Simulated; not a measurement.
## Charge state −1 of V_F in InF3 (R-3c)

Aim: the structure, spin and electronic states of V_F in InF3 (R-3c) with charge −1. The model is a cell of 64 host atoms with 1 F taken out.

Main program and level: unnamed code; plane-wave PAW DFT, PBEsol; relaxation and single points of a defect supercell at fixed charge in a uniform background.

**1. The structure**

The cell holds 63 atoms: 16 In and 47 F. Cell: a = 11.500 Å, b = 11.500 Å, c = 11.500 Å, α = 55.9°, β = 55.9°, γ = 55.9°. It derives from InF3 (space group R-3c). Nearest the centre at fractional (0.313, 0.437, 0.625): In56 at 2.08 Å, In10 at 2.08 Å, F35 at 2.93 Å, F11 at 2.93 Å, F12 at 2.93 Å, F18 at 2.93 Å, F46 at 2.95 Å, F14 at 2.95 Å. The cell carries charge −1.

Coordinates:

```xyz
63
Lattice="5.3935 3.1140 9.6680 -5.3935 3.1140 9.6680 0.0000 -6.2279 9.6680" Properties=species:S:1:pos:R:3 pbc="T T T"
In    0.0000    0.0000    0.0000
In    0.0000    0.0000    7.2510
F     1.6810   -0.2024    8.4595
F    -1.0158   -1.3546    8.4595
F     0.6652   -1.5570    6.0425
F     1.0158    1.3546    6.0425
F    -1.6810    0.2024    6.0425
F    -0.6652    1.5570    8.4595
In    0.0000   -3.1140    4.8340
In    0.0000   -3.1140   12.0850
F     1.6810   -3.3163   13.2935
F    -1.0158   -4.4686   13.2935
F     0.6652   -4.6709   10.8765
F     1.0158   -1.7594   10.8765
F    -1.6810   -2.9116   10.8765
In   -2.6968    1.5570    4.8340
In   -2.6968    1.5570   12.0850
F    -1.0158    1.3546   13.2935
F    -3.7125    0.2024   13.2935
F    -2.0315    0.0000   10.8765
F    -1.6810    2.9116   10.8765
F    -4.3778    1.7594   10.8765
F    -3.3620    3.1140   13.2935
In   -2.6968   -1.5570    9.6680
In   -2.6968   -1.5570   16.9190
F    -1.0158   -1.7594   18.1275
F    -3.7125   -2.9116   18.1275
F    -2.0315   -3.1140   15.7105
F    -1.6810   -0.2024   15.7105
F    -4.3778   -1.3546   15.7105
F    -3.3620    0.0000   18.1275
In    2.6968    1.5570    4.8340
In    2.6968    1.5570   12.0850
F     4.3778    1.3546   13.2935
F     1.6810    0.2024   13.2935
F     3.3620    0.0000   10.8765
F     3.7125    2.9116   10.8765
F     1.0158    1.7594   10.8765
F     2.0315    3.1140   13.2935
In    2.6968   -1.5570    9.6680
In    2.6968   -1.5570   16.9190
F     4.3778   -1.7594   18.1275
F     1.6810   -2.9116   18.1275
F     3.3620   -3.1140   15.7105
F     3.7125   -0.2024   15.7105
F     1.0158   -1.3546   15.7105
F     2.0315    0.0000   18.1275
In    0.0000    3.1140    9.6680
In    0.0000    3.1140   16.9190
F     1.6810    2.9116   18.1275
F    -1.0158    1.7594   18.1275
F     0.6652    1.5570   15.7105
F     1.0158    4.4686   15.7105
F    -1.6810    3.3163   15.7105
F    -0.6652    4.6709   18.1275
In    0.0000    0.0000   14.5020
In    0.0000    0.0000   21.7530
F     1.6810   -0.2024   22.9615
F    -1.0158   -1.3546   22.9615
F     0.6652   -1.5570   20.5445
F     1.0158    1.3546   20.5445
F    -1.6810    0.2024   20.5445
F    -0.6652    1.5570   22.9615
```

The host's dielectric constants go in as inputs: (2.34, 2.34, 2.39) for the electrons alone, (6.02, 6.02, 6.89) with the ions, from a response run on this crystal (DFPT, PBEsol) at that run's own cell.

The cell's shortest repeat is 10.8 Å.

**2. Relaxing the atoms, PBEsol**

Random displacements of about 0.05 Å break the site symmetry at the start, so that the relaxation can reach a distorted minimum if there is one. Forces are taken at one point at (¼, ¼, ¼). The cell holds 1 electron more than the neutral one, with a uniform background that keeps it neutral on the whole.

The input, qm1.relax/input.yaml:

```yaml
crystal:
  lattice:
    - [2.69676968, 1.5569807, 4.83400228]
    - [-2.69676968, 1.5569807, 4.83400228]
    - [0.0, -3.1139614, 4.83400228]
  atoms:
    - { symbol: In, position: [0.0, 0.0, 0.0] }
    - { symbol: In, position: [0.5, 0.5, 0.5] }
    - { symbol: F, position: [0.87334068, 0.25, 0.62665932] }
    - { symbol: F, position: [0.25, 0.62665932, 0.87334068] }
    - { symbol: F, position: [0.37334068, 0.12665932, 0.75] }
    - { symbol: F, position: [0.75, 0.37334068, 0.12665932] }
    - { symbol: F, position: [0.12665932, 0.75, 0.37334068] }
    - { symbol: F, position: [0.62665932, 0.87334068, 0.25] }
  supercell: [2, 2, 2]
  defects: [{ vacancy: 15 }]
total_charge: -1
basis:
  ecutwfc: 420
  xc_grid: 2
hamiltonian:
  xc: pbesol
kpoints:
  mp_grid: { grid: [1, 1, 1], shift: [0.25, 0.25, 0.25] }
scf:
  occupations: { method: fixed }
  max_iter: 80
output:
  forces: true
  charged_corrections: { epsilon: [2.34, 2.34, 2.39], static_epsilon: [6.02, 6.02, 6.89] }
relax:
  f_tol: 0.02
  max_steps: 80
  random_displacement: { amplitude: 0.05, seed: 9568 }
checkpoint:
  write: "../qm1.relax.run"
  compress: false
  write_wavefunctions: true
  write_every: 100000
```

Command:

```
$ dft run input.yaml --threads 4 --pin off --max-ram 7536MiB --backend cpu --events-out ev --progress --plain --runs-dir out
```

Numbers of over 12 decimals in the logs are rounded to 6 here.

The log of the run:

```text
[... repeated set-up lines and file paths are left out, and long positions are rounded to six places ...]
Engine: dft, aarch64-unknown-linux-gnu
Pseudopotentials: kind: paw
Pseudopotential: In, paw, valence charge 13, recommended cutoff 420 eV (normal), In.paw
Pseudopotential: F, paw, valence charge 7, recommended cutoff 420 eV (normal), F.paw
Functional definition: PBEsol
  exchange = pbesol_x
  correlation = pbesol_c
Crystal: 63 atoms, lattice volume = 974.261 Å³
Basis set: ecut = 420 eV, 19017 PW (Γ), exchange–correlation on 160×160×160 points (8 copies of the dense FFT grid, shifted against one another)
Bands: 332, of which v1, the nominal top of the filled ones, is band 269 counted from 1 (268 counted from 0)
Symmetry: 1 space group operations
k-points: 1
Non-local potential: In, projectors of the file, l = 0: 2, l = 1: 2, l = 2: 2, l = 3: 2
Non-local potential: F, projectors of the file, l = 0: 2, l = 1: 2, l = 2: 1
PAW form: soft (Blöchl's): semilocal exchange-correlation on the pseudo side does not see the compensation charge
PAW frozen core: In, regenerated for the run's functional, and the local potential with it (the file was generated under x = pbe(κ = 0.804, μ = 0.219515), c = pbe(β = 0.066725))
PAW frozen core: F, regenerated for the run's functional, and the local potential with it (the file was generated under x = pbe(κ = 0.804, μ = 0.219515), c = pbe(β = 0.066725))
PAW one-centre angular grid: In, 590 points (default); XC on 64 Gauss nodes
PAW one-centre angular grid: F, 110 points (default); XC on 64 Gauss nodes
Initial density: superposition of atomic densities (neutral atoms scaled as one to the charged cell's electrons: chi_scale 0, normalization atom), corrected by the library's trained network
Initial wavefunctions: pseudopotential atomic-orbital guess
Functional: x = pbesol(κ = 0.804, μ = 0.123457), c = pbesol(β = 0.046)
SCF iter   1: F=—  HF=-126046.390883 eV  |F-HF|=—  |Δ(HF+E_count)|=         —  Δρ=2.07e-2  dr2=4.30e0  ethr=1.77e-3  ⟨swp⟩=5.0  Hψ=991  notcnv=0  defer=61
preconditioner: auto → Resta (q_TF=auto, 2.471 Å⁻¹)  ε∞=3.4  [insulator: Δε(μ)=1.516 eV  Ē_g=17.807 eV  n_scr=258 (ndim 8)  ℏωp=27.6 eV  f_vac=0.224  ε∞_Penn≈3.4]
SCF iter   2: F=—  HF=-126045.265142 eV  |F-HF|=—  |Δ(HF+E_count)|=    1.13e0  Δρ=4.74e-3  dr2=2.52e-1  ethr=7.98e-4  ⟨swp⟩=2.0  Hψ=463  notcnv=0  defer=61
SCF iter   3: F=—  HF=-126045.218319 eV  |F-HF|=—  |Δ(HF+E_count)|=   4.68e-2  Δρ=1.59e-3  dr2=3.50e-2  ethr=4.69e-5  ⟨swp⟩=3.0  Hψ=583  notcnv=0  defer=61
SCF iter   4: F=—  HF=-126045.212248 eV  |F-HF|=—  |Δ(HF+E_count)|=   6.07e-3  Δρ=6.19e-4  dr2=4.33e-3  ethr=6.50e-6  ⟨swp⟩=2.0  Hψ=496  notcnv=0  defer=61
SCF iter   5: F=—  HF=-126045.212608 eV  |F-HF|=—  |Δ(HF+E_count)|=   3.59e-4  Δρ=2.86e-4  dr2=7.25e-4  ethr=8.05e-7  ⟨swp⟩=2.0  Hψ=520  notcnv=0  defer=61
SCF iter   6: F=—  HF=-126045.212788 eV  |F-HF|=—  |Δ(HF+E_count)|=   1.80e-4  Δρ=1.58e-4  dr2=2.07e-4  ethr=1.35e-7  ⟨swp⟩=2.0  Hψ=547  notcnv=0  defer=61
SCF iter   7: F=—  HF=-126045.212842 eV  |F-HF|=—  |Δ(HF+E_count)|=   5.40e-5  Δρ=3.24e-5  dr2=1.82e-5  ethr=3.85e-8  ⟨swp⟩=2.0  Hψ=544  notcnv=0  defer=61
SCF iter   8: F=-126045.212870 eV  HF=-126045.212869 eV  |F-HF|=1.12e-6  |Δ(HF+E_count)|=   2.68e-5  Δρ=1.95e-5  dr2=3.38e-6  ethr=1.86e-9  ⟨swp⟩=4.0  Hψ=979  notcnv=0
SCF 1 converged in 8 iterations: F = -126045.212870 eV  dr2 = 3.38e-6
  greatest PAW one-centre occupation: 0.993 electrons in one spin orbital (limit 2), on the In atom at site 47 (counted from 0), in its partial waves of l = 2
relax step   1: F+E_penalty+E_count = -126045.21286998 eV  Δ(F+E_penalty+E_count) = +0.000e0 eV  max|allowed force component| = 1.391e0 eV/Å  Δτ_max = 0.0000 Å  (8 SCF iters, dr2 threshold 1.00e-5 eV, accepted)
[... the SCF cycles and remarks between the steps are left out from here to the last step ...]
relax step   2: F+E_penalty+E_count = -126046.03938060 eV  Δ(F+E_penalty+E_count) = -8.265e-1 eV  max|allowed force component| = 6.469e-1 eV/Å  Δτ_max = 0.1092 Å  (6 SCF iters, dr2 threshold 1.00e-4 eV, accepted)
relax step   3: F+E_penalty+E_count = -126046.27994562 eV  Δ(F+E_penalty+E_count) = -2.406e-1 eV  max|allowed force component| = 3.581e-1 eV/Å  Δτ_max = 0.1379 Å  (7 SCF iters, dr2 threshold 2.62e-5 eV, accepted)
relax step   4: F+E_penalty+E_count = -126046.43828175 eV  Δ(F+E_penalty+E_count) = -1.583e-1 eV  max|allowed force component| = 3.445e-1 eV/Å  Δτ_max = 0.1941 Å  (7 SCF iters, dr2 threshold 2.77e-5 eV, accepted)
relax step   5: F+E_penalty+E_count = -126046.46574435 eV  Δ(F+E_penalty+E_count) = -2.746e-2 eV  max|allowed force component| = 4.698e-1 eV/Å  Δτ_max = 0.1331 Å  (6 SCF iters, dr2 threshold 3.64e-5 eV, accepted)
relax step   6: F+E_penalty+E_count = -126046.52994093 eV  Δ(F+E_penalty+E_count) = -6.420e-2 eV  max|allowed force component| = 8.933e-2 eV/Å  Δτ_max = 0.0733 Å  (5 SCF iters, dr2 threshold 1.00e-4 eV, accepted)
relax step   7: F+E_penalty+E_count = -126046.53601445 eV  Δ(F+E_penalty+E_count) = -6.074e-3 eV  max|allowed force component| = 2.979e-2 eV/Å  Δτ_max = 0.0306 Å  (7 SCF iters, dr2 threshold 4.99e-7 eV, accepted)
SCF iter   1: F=—  HF=-126046.541355 eV  |F-HF|=—  |Δ(HF+E_count)|=         —  Δρ=1.92e-3  dr2=1.38e-2  ethr=3.56e-5  ⟨swp⟩=5.0  Hψ=715  notcnv=0  defer=61
SCF iter   2: F=—  HF=-126046.537025 eV  |F-HF|=—  |Δ(HF+E_count)|=   4.33e-3  Δρ=8.08e-4  dr2=1.84e-3  ethr=2.57e-6  ⟨swp⟩=2.0  Hψ=580  notcnv=0  defer=61
SCF iter   3: F=—  HF=-126046.536680 eV  |F-HF|=—  |Δ(HF+E_count)|=   3.45e-4  Δρ=1.49e-4  dr2=7.22e-5  ethr=3.42e-7  ⟨swp⟩=2.0  Hψ=509  notcnv=0  defer=60
SCF iter   4: F=—  HF=-126046.536367 eV  |F-HF|=—  |Δ(HF+E_count)|=   3.14e-4  Δρ=6.69e-5  dr2=2.46e-5  ethr=1.34e-8  ⟨swp⟩=2.0  Hψ=535  notcnv=0  defer=56
SCF iter   5: F=—  HF=-126046.536366 eV  |F-HF|=—  |Δ(HF+E_count)|=   3.15e-7  Δρ=1.21e-5  dr2=1.89e-6  ethr=4.56e-9  ⟨swp⟩=2.0  Hψ=509  notcnv=0  defer=56
SCF iter   6: F=—  HF=-126046.536367 eV  |F-HF|=—  |Δ(HF+E_count)|=   3.64e-7  Δρ=7.31e-6  dr2=3.65e-7  ethr=3.51e-10  ⟨swp⟩=2.0  Hψ=509  notcnv=0  defer=56
SCF iter   7: F=-126046.536367 eV  HF=-126046.536367 eV  |F-HF|=7.83e-9  |Δ(HF+E_count)|=   1.53e-8  Δρ=3.15e-6  dr2=6.89e-8  ethr=1.86e-11  ⟨swp⟩=4.0  Hψ=1015  notcnv=0
SCF 8 converged in 7 iterations: F = -126046.536367 eV  dr2 = 6.89e-8
relax step   8: F+E_penalty+E_count = -126046.53636667 eV  Δ(F+E_penalty+E_count) = -3.522e-4 eV  max|allowed force component| = 1.930e-2 eV/Å  Δτ_max = 0.0192 Å  (7 SCF iters, accepted)
NSCF: frozen V_eff on 1 k-points
the band table was solved once a step of the walk had ended and its energy, with any forces and stress, was formed, with the checks that follow a solve (1369 applications of the Hamiltonian). They found nothing against the state; [...]
SCF converged after 7 iterations
Free energy (F): -126046.536367 eV
Harris-Foulkes:  -126046.536367 eV  (|F-HF|=7.83e-9)
Internal energy: -126046.536367 eV  (E = F + TS)
E sigma→0 (E₀):  -126046.536367 eV
Fermi energy:    3.612583 eV
--- Per-component energies (eV) ---
  E_band       = -3391.783138
  E_kinetic    = 13599.553106
  E_local      = -52651.248681  (includes V_loc(G=0)·N_el)
  E_nonlocal   = 9453.714306
  E_hartree    = 20314.656487
  E_xc         = -7053.427306
  E_vxc        = -6295.262368  (∫ρ·V_xc dr)
  E_paw        = -74574.347695  (= ΣΔE_a)
  E_vpaw       = -8127.937984  (= ΣTr[D̂ρ^β])
  E_aug_tail   = 0.095997  (compensation charges beyond the density's cutoff)
  E_ewald      = -35141.301825
  E_core_change = 5.769244  (= ΣΔE_core)
  E_smearing   = -0.000000  (= −TS)
  E_closure    = 0.000000  (closes the sum)
  E_deformation_potential = -11.154315  (in the stress; not in F)
  Σ components = -126046.536367   (vs F -126046.536367, Δ=0.00e0)
--- Forces (eV/Å), atoms counted from 1 ---
  atom   1  In    -0.00140429    -0.00754804    -0.00357053
  atom   2  In    -0.00375856    -0.00253111    -0.00516337
  [... 7 atoms left out ...]
  atom  10  In     0.01298149     0.01538769     0.01168653
  atom  11  F     -0.01307797     0.01060290    -0.00125864
  atom  12  F      0.00221767     0.01363125    -0.00368631
  [... 1 atom left out ...]
  atom  14  F      0.00123905     0.00085422     0.01451695
  atom  15  F      0.01265236     0.00146932     0.00998759
  [... 2 atoms left out ...]
  atom  18  F      0.00092024    -0.01064239     0.00993594
  [... 10 atoms left out ...]
  atom  29  F      0.01621232     0.00590185    -0.01078778
  [... 5 atoms left out ...]
  atom  35  F     -0.01720591    -0.01298720    -0.00523922
  [... 10 atoms left out ...]
  atom  46  F     -0.00108099     0.00399873    -0.01213200
  [... 9 atoms left out ...]
  atom  56  In     0.00430260     0.00912540     0.00797043
  [... 7 atoms left out ...]
  max |Σ_I F_I| component: 5.97e-5 eV/Å
--- Charged-cell corrections in eV (Makov–Payne, q = -1.000 e, ε = [6.020, 6.020, 6.890]) ---
  F (periodic)     = -126046.536367  (uncorrected; the corrections below are reported, never added to it)
  E_corr1          = +0.333087  (monopole, q²α_M/2ε̄L, of the cell on which ε is isotropic)
  F Makov-Payne    = -126046.203279  (F + E_corr1; no measured alignment; for a localised charge, not one spread in a band: unchecked)
  no potential alignment in this run, which stands beside a crystal: run the host's input off dft write-host-input, and read the two finished runs by dft place-levels (neither reads a slab, a wire or a sheet, whose cell leaves a vacuum)
--- Band table (eV) ---
  k-point 0: bands = ["-19.3410", "-19.2148", "-19.1887", "-19.1724", [... 324 left out ...] "14.4991", "14.5684", "14.6291", "14.7497"]
--- Relaxed structure (8 steps of the walk, 8 accepted, 0 SCFs on fresh bases) ---
  F+E_penalty+E_count = -126046.53636667 eV   max|allowed force component| = 1.930e-2 eV/Å
  atoms:
    - { symbol: In, position: [0.009412, 0.008912, -0.010949] }
    - { symbol: In, position: [0.252002, 0.249109, 0.249179] }
    [... 7 atoms left out ...]
    - { symbol: In, position: [0.273458, 0.286186, 0.718774] }
    - { symbol: F, position: [0.447023, 0.112541, 0.811801] }
    - { symbol: F, position: [0.135536, 0.320327, 0.929892] }
    [... 1 atom left out ...]
    - { symbol: F, position: [0.378529, 0.191573, 0.550807] }
    - { symbol: F, position: [0.069132, 0.393781, 0.676972] }
    [... 2 atoms left out ...]
    - { symbol: F, position: [0.430158, 0.613588, 0.319857] }
    [... 10 atoms left out ...]
    - { symbol: F, position: [0.356416, 0.679963, 0.572657] }
    [... 5 atoms left out ...]
    - { symbol: F, position: [0.638876, 0.303099, 0.437341] }
    [... 10 atoms left out ...]
    - { symbol: F, position: [0.558708, 0.371524, 0.698449] }
    [... 9 atoms left out ...]
    - { symbol: In, position: [0.463360, 0.475280, 0.531502] }
    [... 7 atoms left out ...]
```

Run time: 2.1 min. Hardware: 4 threads of Arm Neoverse V1, shared host; peak memory 2.1 GiB; 7.9 min of CPU time.

Relaxation path:

```csv
step,energy less that of the first step (eV),largest force component (eV/Å)
1,0.0000,1.3914
2,-0.8265,0.6469
3,-1.0671,0.3581
4,-1.2254,0.3445
5,-1.2529,0.4698
6,-1.3171,0.0893
7,-1.3231,0.0298
8,-1.3235,0.0193
```

The atoms that moved most (Å, from the sites as typed, ahead of the random displacement, the mean shift of all atoms taken out):

```csv
atom,dx,dy,dz,length
In56,-0.066,-0.393,-0.290,0.493
In10,-0.070,0.374,0.274,0.469
F52,-0.252,-0.189,-0.116,0.336
F13,-0.249,0.189,0.114,0.333
F55,0.244,-0.001,-0.001,0.244
F29,-0.066,-0.143,-0.156,0.221
F15,-0.071,0.131,0.143,0.207
F27,0.040,0.122,0.126,0.180
```

The largest force component ends at 0.0193 eV/Å, within the tolerance of 0.02 eV/Å. The energy fell by 1.32 eV, counted from the randomly displaced start.

The atoms nearest to the centre after the run:

```csv
atom,distance (Å)
In56,1.605
In10,1.616
F29,2.787
F15,2.798
F18,2.836
F12,2.836
F46,2.972
F14,2.974
F11,3.030
```

[end of part 1 of 2]

[Logs are printed without paths, hosts, clocks, repeated set-up lines and the standing remarks that a program may print on its own settings, such as how far it seeks lower states.]

[Hosts, paths, dates, database ids (printed as entryN), source tags and the programs' standing remarks are cut or masked in the printed files.]

[A defect's name tells the site on which it was built; relaxed atoms can leave that site.]

[For some hosts the program warned that the k-mesh of the response run may be too coarse for force constants and the static dielectric constant; such warnings are not shown here.]
